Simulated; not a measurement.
# Bands by layer and vacuum level of bilayer C3N4, part 2 of 4

How far below the vacuum do the levels of bilayer C3N4 lie, and where along the normal do they sit?

DFT, r2SCAN, plane-wave PAW, default files, scalar-relativistic.

So far, gap on the k-mesh (eV): step 2 (the crystal that the slab is cut from) 1.82.

**3. Relaxing the atoms**

System of this step: C3N4. The cell holds 14 atoms: 8 N and 6 C. Its edges and angles: a = 4.784 Å, b = 4.784 Å, c = 18.580 Å, α = 90.0°, β = 90.0°, γ = 120.0°. It derives from C3N4. How the cell was made: sheets cut from a layered crystal; 2 sheets. Regions: L1, 7 atoms (4 N and 3 C); L2, 7 atoms (4 N and 3 C). Vacuum lies along c.

The cut or typed positions aren't at rest, and spectra shift with geometry, so the relaxation comes first. A dispersion term is on, which sets the spacing of the sheets.

The input, input.yaml:

```yaml
crystal:
  lattice:
    - [4.784433828, 0.0, 0.0]
    - [-2.392216914, 4.143441238, 0.0]
    - [0.0, 0.0, 18.5800174523]
  atoms:
    - { symbol: "N", position: [0.503471, 0.496529, 0.59634053] }
    - { symbol: "N", position: [0.503471, 0.006942, 0.59634053] }
    - { symbol: "N", position: [0.993058, 0.496529, 0.59634053] }
    - { symbol: C, position: [0.352840667, 0.176420333, 0.596250251] }
    - { symbol: C, position: [0.823579667, 0.176420333, 0.596250251] }
    - { symbol: C, position: [0.823579667, 0.647159333, 0.596250251] }
    - { symbol: "N", position: [0.0, 0.0, 0.595741809] }
    - { symbol: "N", position: [0.836804333, 0.163195667, 0.404258191] }
    - { symbol: "N", position: [0.836804333, 0.673608667, 0.404258191] }
    - { symbol: "N", position: [0.326391333, 0.163195667, 0.404258191] }
    - { symbol: C, position: [0.686174, 0.843087, 0.404167912] }
    - { symbol: C, position: [0.156913, 0.843087, 0.404167912] }
    - { symbol: C, position: [0.156913, 0.313826, 0.404167912] }
    - { symbol: "N", position: [0.333333333, 0.666666667, 0.40365947] }
kpoints:
  mp_grid: { grid: [6, 6, 1] }
scf:
  occupations: { method: fermi_dirac, width: 0.02 }
  n_extra_bands: 12
hamiltonian:
  xc: r2scan
  pseudopotentials: { kind: paw }
  dispersion: d3bj
output:
  forces: true
  write_potential: true
  volumetric_format: []
relax:
  f_tol: 0.03
  max_steps: 45
  cell: { fix: [c, alpha, beta] }
```

Started as:

```bash
> dft run input.yaml --threads 4 --pin off --max-ram 12288MiB --backend cpu --events-out ev --progress --plain --runs-dir out
```

Numbers of over 12 decimals in the logs are rounded to 6 here.

The log of the run:

```text
Warning: the engine holds no damping parameters fitted to this dispersion correction and functional, so the run takes those fitted to r2scan beside the three-body term, which d3bj leaves out (hamiltonian.dispersion, under Limitations)
[...]
Crystal: 14 atoms, lattice volume = 368.331 Å³
Basis set: ecut = 500 eV, 9325 PW (Γ), exchange–correlation on 144×144×576 points (64 copies of the dense FFT grid, shifted against one another)
Bands: 44, of which v1, the nominal top of the filled ones, is band 32 counted from 1 (31 counted from 0)
Symmetry: 6 space group operations
[...]
k-points: 7 of 36 (time reversal used)
[...]
SCF iter   1: F=—  HF=-4583.826068 eV  |F-HF|=—  |Δ(HF+E_count)|=         —  Δρ=1.27e-2  dr2=6.44e-1  dr2_τ=2.43e0  ethr=1.77e-3  ⟨swp⟩=13.1  Hψ=1995  notcnv=0  defer=6
[...]
SCF iter   8: F=-4583.922017 eV  HF=-4583.922017 eV  |F-HF|=2.36e-9  |Δ(HF+E_count)|=   2.37e-7  Δρ=1.47e-6  dr2=1.11e-8  dr2_τ=9.84e-10  ethr=1.56e-10  ⟨swp⟩=8.9  Hψ=1888  notcnv=0
SCF 1 converged in 8 iterations: F = -4583.922017 eV  dr2 = 1.11e-8
[...]
relax step   1: F+E_penalty+E_count = -4583.92201717 eV  Δ(F+E_penalty+E_count) = +0.000e0 eV  max|allowed force component| = 4.042e-1 eV/Å  Δτ_max = 0.0000 Å  P = -1.885 GPa  Ω = 368.331 Å³  fix = [c, alpha, beta]  reactions: c -0.375 GPa  (8 SCF iters, dr2 threshold 1.00e-7 eV, accepted)
Crystal: 14 atoms, lattice volume = 364.817 Å³
Basis set: ecut = 500 eV, 9217 PW (Γ), exchange–correlation on 144×144×576 points (64 copies of the dense FFT grid, shifted against one another)
[...]
SCF iter   1: F=—  HF=-4583.423177 eV  |F-HF|=—  |Δ(HF+E_count)|=         —  Δρ=3.87e-2  dr2=3.73e0  dr2_τ=9.12e0  ethr=3.10e-3  ⟨swp⟩=8.4  Hψ=1484  notcnv=0  defer=2
[...]
SCF iter   8: F=-4584.023382 eV  HF=-4584.023382 eV  |F-HF|=7.75e-8  |Δ(HF+E_count)|=   1.66e-6  Δρ=1.36e-5  dr2=3.94e-7  dr2_τ=4.97e-8  ethr=2.19e-9  ⟨swp⟩=9.0  Hψ=2410  notcnv=0
SCF 2 converged in 8 iterations: F = -4584.023382 eV  dr2 = 3.94e-7
[...]
relax step   2: F+E_penalty+E_count = -4584.02338240 eV  Δ(F+E_penalty+E_count) = -1.014e-1 eV  max|allowed force component| = 1.911e-1 eV/Å  Δτ_max = 0.1923 Å  P = -0.527 GPa  Ω = 364.817 Å³  energy of the carried Pulay correction = +5.985e-4 eV  fix = [c, alpha, beta]  reactions: c -0.028 GPa  (8 SCF iters, dr2 threshold 1.40e-6 eV, accepted)
Crystal: 14 atoms, lattice volume = 363.510 Å³
iter 1 solved again at ethr=3.65e-5 eV; its pass at ethr=3.10e-3 eV (dr2=2.34e-2 eV) is discarded
[...]
SCF iter   6: F=-4584.027342 eV  HF=-4584.027342 eV  |F-HF|=3.98e-7  |Δ(HF+E_count)|=   1.78e-6  Δρ=1.54e-5  dr2=6.55e-7  dr2_τ=1.16e-7  ethr=2.19e-9  ⟨swp⟩=10.0  Hψ=2196  notcnv=0
SCF 3 converged in 6 iterations: F = -4584.027342 eV  dr2 = 6.55e-7
relax step   3: F+E_penalty+E_count = -4584.02734152 eV  Δ(F+E_penalty+E_count) = -3.959e-3 eV  max|allowed force component| = 7.403e-2 eV/Å  Δτ_max = 0.0164 Å  P = +0.035 GPa  Ω = 363.510 Å³  energy of the carried Pulay correction = +8.227e-4 eV  fix = [c, alpha, beta]  reactions: c +0.032 GPa  (6 SCF iters, dr2 threshold 1.40e-6 eV, accepted)
[...]
relax step   4: F+E_penalty+E_count = -4584.02751656 eV  Δ(F+E_penalty+E_count) = -1.750e-4 eV  max|allowed force component| = 4.351e-2 eV/Å  Δτ_max = 0.0145 Å  P = +0.041 GPa  Ω = 363.499 Å³  energy of the carried Pulay correction = +8.245e-4 eV  fix = [c, alpha, beta]  reactions: c -0.027 GPa  (6 SCF iters, dr2 threshold 3.43e-7 eV, accepted)
[...]
relax step   5: F+E_penalty+E_count = -4584.02770804 eV  Δ(F+E_penalty+E_count) = -1.915e-4 eV  max|allowed force component| = 3.463e-2 eV/Å  Δτ_max = 0.0065 Å  P = -0.006 GPa  Ω = 363.637 Å³  energy of the carried Pulay correction = +8.010e-4 eV  fix = [c, alpha, beta]  reactions: c -0.003 GPa  (6 SCF iters, dr2 threshold 1.18e-7 eV, accepted)
[...]
relax step   6: F+E_penalty+E_count = -4584.02774524 eV  Δ(F+E_penalty+E_count) = -3.720e-5 eV  max|allowed force component| = 5.273e-4 eV/Å  Δτ_max = 0.0008 Å  P = +0.000 GPa  Ω = 363.646 Å³  energy of the carried Pulay correction = +7.994e-4 eV  fix = [c, alpha, beta]  reactions: c -0.000 GPa  (5 SCF iters, dr2 threshold 7.50e-8 eV, accepted)
[...]
SCF iter   5: F=-4584.026879 eV  HF=-4584.026879 eV  |F-HF|=2.18e-11  |Δ(HF+E_count)|=  7.28e-11  Δρ=7.47e-8  dr2=8.97e-12  dr2_τ=1.94e-12  ethr=1.00e-12  ⟨swp⟩=8.4  Hψ=1683  notcnv=0
SCF 7 converged in 5 iterations: F = -4584.026879 eV  dr2 = 8.97e-12
relax step   7: F+E_penalty+E_count = -4584.02687858 eV  Δ(F+E_penalty+E_count) = +8.667e-4 eV  max|allowed force component| = 5.341e-4 eV/Å  Δτ_max = 0.0000 Å  P = +0.001 GPa  Ω = 363.646 Å³  fix = [c, alpha, beta]  reactions: c -0.004 GPa  stress off target by 3.77e-3 GPa on what of the cell is left free  SCF on the basis re-selected at this cell (its energy is not comparable with the rows above)  (5 SCF iters)
basis re-selected at this cell: Δ(F+E_penalty+E_count) = +8.667e-4 eV, ΔP = +0.001 GPa vs the last step (what re-selecting the basis moved, of the pressure what is left beyond the Pulay correction that the steps carried, after the strain that the cell walked since its last selection, with what the two solves' SCF thresholds leave and, on support functions, any second-order correction that the steps lacked; it is no m [...]
WARN: The output density's exchange-correlation potential varies sharply where the density is thin. Do not read a vacuum level from v_tot or v_xc, or from such a field of the output density. On a cell that repeats whose density bears no net charge and no dipole along the vacuum's axis use v_es (v_loc + v_h of the components); under efield.dipole_correction with no amplitude use v_es + v_field, which holds any externa [...]
SCF converged after 5 iterations
an eigenvalue changed by more than its tolerance at an iteration that met the thresholds in force, so the SCF went on 1 time: the last check found none over its tolerance
Free energy (F): -4584.026879 eV
[...]
Internal energy: -4584.026879 eV  (E = F + TS)
E sigma→0 (E₀):  -4584.026879 eV
Fermi energy:    -0.087151 eV
[...]
--- Forces (eV/Å), atoms counted from 1 ---
  atom   1  N     -0.00005732     0.00003309     0.00021676
  atom   2  N      0.00000000    -0.00006618     0.00021676
  atom   3  N      0.00005732     0.00003309     0.00021676
  atom   4  C      0.00016142     0.00009320    -0.00053705
  atom   5  C     -0.00016142     0.00009320    -0.00053705
  atom   6  C      0.00000000    -0.00018639    -0.00053705
  atom   7  N      0.00000000     0.00000000     0.00027802
  atom   8  N      0.00017739    -0.00010242     0.00025258
  atom   9  N      0.00000000     0.00020483     0.00025258
  atom  10  N     -0.00017739    -0.00010242     0.00025258
  atom  11  C     -0.00024770    -0.00014301    -0.00009209
  atom  12  C      0.00024770    -0.00014301    -0.00009209
  atom  13  C     -0.00000000     0.00028603    -0.00009209
  atom  14  N      0.00000000     0.00000000     0.00015943
  max |Σ_I F_I| component: 4.20e-5 eV/Å
--- Stress (GPa, compression-positive) ---
        0.003766       0.000000      -0.000000
       -0.000000       0.003766      -0.000000
       -0.000000      -0.000000      -0.004260
  P = ⅓ Tr σ = 0.0011 GPa (0.011 kbar)
--- Band table (eV; the first three rows and the last of 7) ---
  k-point 0: bands = [... 28 lower, -1.0548, -1.0548, -1.0286, -1.0286, 0.8494, 0.8494, 1.1671, 1.1671, ... 8 higher]
  k-point 1: bands = [... 28 lower, -1.6242, -1.5998, -1.1701, -1.1446, 1.0304, 1.3626, 1.3762, 1.7044, ... 8 higher]
  k-point 2: bands = [... 28 lower, -3.0236, -3.0015, -1.4075, -1.3834, 1.4391, 1.7769, 2.5316, 2.7992, ... 8 higher]
  k-point 6: bands = [... 28 lower, -2.7273, -2.6990, -2.1869, -2.1663, 1.3763, 1.4515, 4.1529, 4.1684, ... 8 higher]
--- Relaxed structure (6 steps of the walk, 6 accepted, 1 SCFs on fresh bases) ---
  F+E_penalty+E_count = -4584.02687858 eV   max|allowed force component| = 5.341e-4 eV/Å   (the final SCF, on the basis selected at the relaxed cell)
  cell:  # Å, volume = 363.6458 Å³
    - [4.753910, 0, 0]
    - [-2.376955, 4.117007, 0]
    - [0, 0, 18.5800174523]
  atoms:
    - { symbol: N, position: [0.503510, 0.496490, 0.585633] }
    - { symbol: N, position: [0.503510, 0.00702008, 0.585633] }
    - { symbol: N, position: [0.992980, 0.496490, 0.585633] }
    - { symbol: C, position: [0.353394, 0.176697, 0.585601] }
    - { symbol: C, position: [0.823303, 0.176697, 0.585601] }
    - { symbol: C, position: [0.823303, 0.646606, 0.585601] }
    - { symbol: N, position: [-2.6779546760814106e-17, -2.5945722463839976e-17, 0.585346] }
    - { symbol: N, position: [0.836802, 0.163198, 0.414829] }
    - { symbol: N, position: [0.836802, 0.673603, 0.414829] }
    - { symbol: N, position: [0.326397, 0.163198, 0.414829] }
    - { symbol: C, position: [0.686098, 0.843049, 0.414810] }
    - { symbol: C, position: [0.156951, 0.843049, 0.414810] }
    - { symbol: C, position: [0.156951, 0.313902, 0.414810] }
    - { symbol: N, position: [0.333333, 0.666667, 0.414489] }
```

Run time: 75 s. Hardware: 4 threads of Arm Neoverse N1, shared host; peak memory 1.3 GiB.

The steps of the relaxation:

```csv
step,energy less that of the first step (eV),largest force component (eV/Å),pressure (GPa),volume (Å³)
1,0.0000,0.4042,-1.89,368.33
2,-0.1014,0.1911,-0.53,364.82
3,-0.1053,0.0740,0.03,363.51
4,-0.1055,0.0435,0.04,363.50
5,-0.1057,0.0346,-0.01,363.64
6,-0.1057,0.0005,0.00,363.65
7*,-0.1049,0.0005,0.00,363.65
```

Relaxation steps marked * repeat the geometry before them on a plane-wave basis chosen anew for their cell, so energy and pressure can jump there.

The run keeps the 6 symmetry operations that it works with, so distortions that break them were not tested.

```csv
cell as run,before,after,change
a (Å),4.784,4.754,-0.6 %
b (Å),4.784,4.754,-0.6 %
```

The atoms that moved most (Å, along periodic axes as changes of fractional coordinates times the final cell, across vacuum about the mean position):

```csv
atom,dx,dy,dz,length
N14,0.000,0.000,0.201,0.201
N2,0.000,0.000,-0.199,0.199
N3,0.000,0.000,-0.199,0.199
N1,0.000,0.000,-0.199,0.199
C5,-0.002,0.001,-0.198,0.198
C4,0.002,0.001,-0.198,0.198
C6,0.000,-0.002,-0.198,0.198
C11,0.000,0.000,0.198,0.198
```

This step gave:

```
free energy                                                         : -4584.0269 eV
Fermi energy                                                        : -0.08715 eV
pressure                                                            : 0.001091 GPa
gap on the k-mesh                                                   : 1.878 eV
ionisation potential, upper face                                    : 4.747 eV
upper vacuum level less the lowest empty level (Kohn–Sham affinity) : 2.869 eV
ionisation potential, lower face                                    : 4.747 eV
```

The relaxation ends with a largest force component of 5.3e-4 eV/Å.

**4. Bands by layer**

This is the main run. States are solved along the surface zone's path and weighed by where they lie along the normal, since photoemission sees the top layers.

The input, input.yaml:

```yaml
crystal:
  lattice:
    - [4.753909802, 0.0, 0.0]
    - [-2.376954901, 4.1170066559, 0.0]
    - [0.0, 0.0, 18.5800174523]
  atoms:
    - { symbol: "N", position: [0.5035100378, 0.4964899622, 0.5856330864] }
    - { symbol: "N", position: [0.5035100378, 0.0070200757, 0.5856330864] }
    - { symbol: "N", position: [0.9929799243, 0.4964899622, 0.5856330864] }
    - { symbol: C, position: [0.3533935657, 0.1766967828, 0.5856005282] }
    - { symbol: C, position: [0.8233032172, 0.1766967828, 0.5856005282] }
    - { symbol: C, position: [0.8233032172, 0.6466064343, 0.5856005282] }
    - { symbol: "N", position: [0.0, 0.0, 0.585346293] }
    - { symbol: "N", position: [0.8368015922, 0.1631984078, 0.4148287537] }
    - { symbol: "N", position: [0.8368015922, 0.6736031844, 0.4148287537] }
    - { symbol: "N", position: [0.3263968156, 0.1631984078, 0.4148287537] }
    - { symbol: C, position: [0.6860981066, 0.8430490533, 0.4148099131] }
    - { symbol: C, position: [0.1569509467, 0.8430490533, 0.4148099131] }
    - { symbol: C, position: [0.1569509467, 0.3139018934, 0.4148099131] }
    - { symbol: "N", position: [0.3333333333, 0.6666666667, 0.4144887938] }
kpoints:
  mp_grid: { grid: [6, 6, 1] }
scf:
  occupations: { method: fermi_dirac, width: 0.02 }
  n_extra_bands: 12
hamiltonian:
  xc: r2scan
  pseudopotentials: { kind: paw }
output:
  forces: true
  write_potential: true
  volumetric_format: []
  dos:
    projected: true
    de: 0.05
    e_range: [-30, 12]
    method: { smearing: { sigma: 0.12, scheme: gaussian } }
  eigenstates:
    kpoints:
      - [0.33333333, 0.33333333, 0.0]
      - [0.3125, 0.3125, 0.0]
      - [0.29166667, 0.29166667, 0.0]
      - [0.27083333, 0.27083333, 0.0]
      - [0.25, 0.25, 0.0]
      - [0.22916667, 0.22916667, 0.0]
      # [... 30 more points ...]
      - [0.375, 0.25, 0.0]
      - [0.35416667, 0.29166667, 0.0]
    e_range: [-8.0, 6.0]
    unfold:
      supercell_matrix: [[1, 0, 0], [0, 1, 0], [0, 0, 1]]
      layers: { axis: 3, edges: [0.199203, 0.45789, 0.542232, 0.543462, 0.800918] }
```

The log of the run:

```text
[...]
Crystal: 14 atoms, lattice volume = 363.646 Å³
Basis set: ecut = 500 eV, 9217 PW (Γ), exchange–correlation on 144×144×576 points (64 copies of the dense FFT grid, shifted against one another)
Bands: 44, of which v1, the nominal top of the filled ones, is band 32 counted from 1 (31 counted from 0)
Symmetry: 6 space group operations
[...]
k-points: 7 of 36 (time reversal used)
[...]
SCF iter   1: F=—  HF=-4583.282608 eV  |F-HF|=—  |Δ(HF+E_count)|=         —  Δρ=1.23e-2  dr2=5.86e-1  dr2_τ=2.57e0  ethr=1.77e-3  ⟨swp⟩=14.0  Hψ=2031  notcnv=0  defer=5
[...]
SCF iter   8: F=-4583.405016 eV  HF=-4583.405016 eV  |F-HF|=7.99e-9  |Δ(HF+E_count)|=   2.48e-7  Δρ=1.83e-6  dr2=1.62e-8  dr2_τ=1.46e-9  ethr=1.56e-10  ⟨swp⟩=21.4  Hψ=2719  notcnv=0
SCF 1 converged in 8 iterations: F = -4583.405016 eV  dr2 = 1.62e-8
[...]
NSCF: frozen V_eff on 38 k-points
[...]
SCF converged after 8 iterations
Free energy (F): -4583.405016 eV
[...]
Internal energy: -4583.405016 eV  (E = F + TS)
E sigma→0 (E₀):  -4583.405016 eV
Fermi energy:    -0.087303 eV
[...]
--- Forces (eV/Å), atoms counted from 1 ---
  atom   1  N      0.00483215    -0.00278984     0.01475836
  atom   2  N      0.00000000     0.00557969     0.01475836
  atom   3  N     -0.00483215    -0.00278984     0.01475836
  atom   4  C      0.05791799     0.03343897     0.01356923
  atom   5  C     -0.05791799     0.03343897     0.01356923
  atom   6  C      0.00000000    -0.06687793     0.01356923
  atom   7  N      0.00000000     0.00000000     0.01283768
  atom   8  N      0.00505996    -0.00292137    -0.01382566
  atom   9  N      0.00000000     0.00584273    -0.01382566
  atom  10  N     -0.00505996    -0.00292137    -0.01382566
  atom  11  C      0.05544713     0.03201241    -0.01433960
  atom  12  C     -0.05544713     0.03201241    -0.01433960
  atom  13  C      0.00000000    -0.06402483    -0.01433960
  atom  14  N      0.00000000     0.00000000    -0.01336036
  max |Σ_I F_I| component: 3.57e-5 eV/Å
--- Band table (eV; the first three rows and the last of 7) ---
  k-point 0: bands = [... 28 lower, -1.0549, -1.0549, -1.0288, -1.0288, 0.8492, 0.8492, 1.1670, 1.1670, ... 8 higher]
  k-point 1: bands = [... 28 lower, -1.6244, -1.6000, -1.1703, -1.1447, 1.0302, 1.3624, 1.3760, 1.7042, ... 8 higher]
  k-point 2: bands = [... 28 lower, -3.0238, -3.0017, -1.4077, -1.3836, 1.4390, 1.7767, 2.5314, 2.7991, ... 8 higher]
  k-point 6: bands = [... 28 lower, -2.7275, -2.6992, -2.1870, -2.1664, 1.3761, 1.4514, 4.1528, 4.1682, ... 8 higher]
```

The job ended after 63 s (4 threads; peak memory 1.5 GiB; 4.2 min of CPU time).

Numbers from this step:

* free energy: -4583.4050 eV
* Fermi energy: -0.08730 eV
* share of occupied states in no projected shell: 0.0078 of the occupied states in the window

A(k,E), total over k along the path and E. Zero: valence-band maximum.

Values in eV⁻¹, 12 rows by 16 columns, each cell a mean:
```
1.48 1.05 1.40 1.81 1.59 1.21 1.12 1.13 1.36 1.77 1.72 1.02 0.39 0.39 0.99 1.49
0.32 1.06 1.52 0.73 1.07 1.51 1.64 1.61 1.35 0.83 0.72 1.51 1.64 1.56 0.88 0.31
0.25 0.29 0.52 1.56 1.19 0.38 0.30 0.31 0.57 1.56 1.80 1.20 1.14 0.84 0.37 0.25
1.53 1.53 1.54 1.64 2.30 3.05 3.00 3.04 2.91 1.92 1.26 0.90 0.78 1.03 1.45 1.53
0.12 0.13 0.14 0.18 0.27 0.45 0.65 0.57 0.36 0.22 0.15 0.12 0.12 0.11 0.12 0.12
0.15 0.18 0.34 0.95 1.70 2.81 3.15 3.10 2.29 1.54 1.21 0.84 0.67 0.40 0.19 0.15
1.88 1.83 1.71 1.94 1.85 0.77 0.41 0.47 1.29 1.80 0.97 1.09 1.24 1.53 1.80 1.88
1.68 1.95 3.07 2.36 1.51 1.05 0.68 0.81 1.24 1.77 2.93 2.13 1.68 1.72 1.72 1.67
1.80 1.62 0.54 0.56 1.02 1.76 2.62 2.27 1.47 1.08 1.02 1.99 2.35 2.03 1.83 1.80
3.28 2.81 1.75 1.61 2.01 2.49 2.10 2.30 2.35 1.56 1.25 1.54 2.54 2.99 3.24 3.30
0.39 0.84 2.19 1.97 1.07 0.29 0.21 0.22 0.54 1.43 2.14 1.85 0.75 0.55 0.42 0.39
1.36 1.54 1.31 1.50 1.54 1.14 1.14 1.08 1.42 1.65 1.39 1.44 1.62 1.62 1.57 1.38
```
Columns: k along the path (Å⁻¹) from 0 to 2.08; rows upwards: E (eV) from -6.76 to 5.90.

A(k,E), top over k along the path and E. Zero: valence-band maximum.

Ten even steps from '0' (0.05 eV⁻¹) to '9' (2.32 eV⁻¹), each cell a mean:
```
000122100000000000123210000000
444101232211111122220000012444
001431011233333221000234442100
000024200000000000024311100000
000001331000000002331111100000
222332234421011345434433444322
222222334677777753211000001122
000000000112322100000000000000
000000000000000000000000000000
000000000112221100000000000000
000001345799999865443222100000
123454335411001254112333444321
654211441000000003410000001356
444578421100000011364222344444
001542234443333444337633221000
134100000123432111001355554431
951112233457776433322334443369
578543223443224442222234568875
112531133200000123211454322111
000146420000000001346300000000
001334530000000001453322211100
332210024533443454100122333333
```
Columns: k along the path (Å⁻¹) from 0 to 2.08; rows upwards: E (eV) from -6.76 to 5.90.

(Part 2 of 4 ends here.)

[Logs are printed without paths, hosts, clocks, repeated set-up lines and the standing remarks that a program may print on its own settings, such as how far it seeks lower states.]

[Hosts, paths, dates, database ids (printed as entryN), source tags and the programs' standing remarks are cut or masked in the printed files.]

[Maps of the electrostatic potential energy from the program leave out the sawtooth potential of an applied field or a dipole correction, so their vacuum need not be flat; work functions include it.]
